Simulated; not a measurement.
Computed results, one entry a study.

### Localised basis functions on glassy 72SiO2-16K2O-12SrO (mol %) (92 atoms)

The cell holds 92 atoms: 23 Si, 10 K, 4 Sr and 55 O. Cell: a = 11.353 Å, b = 11.353 Å, c = 11.353 Å, α = 90.0°, β = 90.0°, γ = 90.0°. 92 atoms (23 Si, 10 K, 4 Sr, 55 O) placed at random at 2.62 g/cm^3, melted at 4000 K for 10 ps at fixed volume with the Morse and Coulomb pair potential with partial charges (Pedone, Malavasi, Menziani, Cormack and Segre, J. Phys. Chem. B 110, 11780 (2006)). Quenched from 1500 K to 300 K at 50 K/ps and fixed volume, held 10 ps at zero pressure, then minimised at fixed cell.

- method: Kohn-Sham DFT, PBE, PAW (set soft_2), plane waves (and 2 further levels or steps)
- program: unnamed code
- settings of one run: cutoff 420 eV, 1×1×1 k-mesh, Gaussian occupations, smearing width 0.025 eV
- cost: 5 runs, 15 min in all on 4 threads of AMD EPYC 7R43, shared host (the runs of this entry)
- notes: One k-point samples the zone, so gaps and level spacings can miss the band edges. Between filled and empty levels lie 2.19 eV (at Γ alone); a semilocal functional tends to put such gaps too low. In a disordered cell it changes from sample to sample, and tail or defect levels can set it. Only the Γ point is sampled, in a cell whose shortest periodic width is 11 Å.
- free energy per atom: -820.5173 eV/atom
- pressure: 4.762 GPa
- r.m.s. force component: 0.9156 eV/Å
- spacing of highest filled and lowest empty level: 2.19 eV
- wall time of the 5 DFT runs: 15 min

Against plane waves at 420 eV, the forces differ by 0.4 meV/Å (0.044 %) with support functions medium. At 92 atoms the fastest of the runs at a preset level, support functions medium, takes roughly 8.0 times the time of plane waves (whose run also made extra analyses, so the like-for-like ratio is larger), in 14 SCF cycles against 9.

[Hosts, paths, dates, database ids (printed as entryN), source tags and the programs' standing remarks are cut or masked in the printed files.]
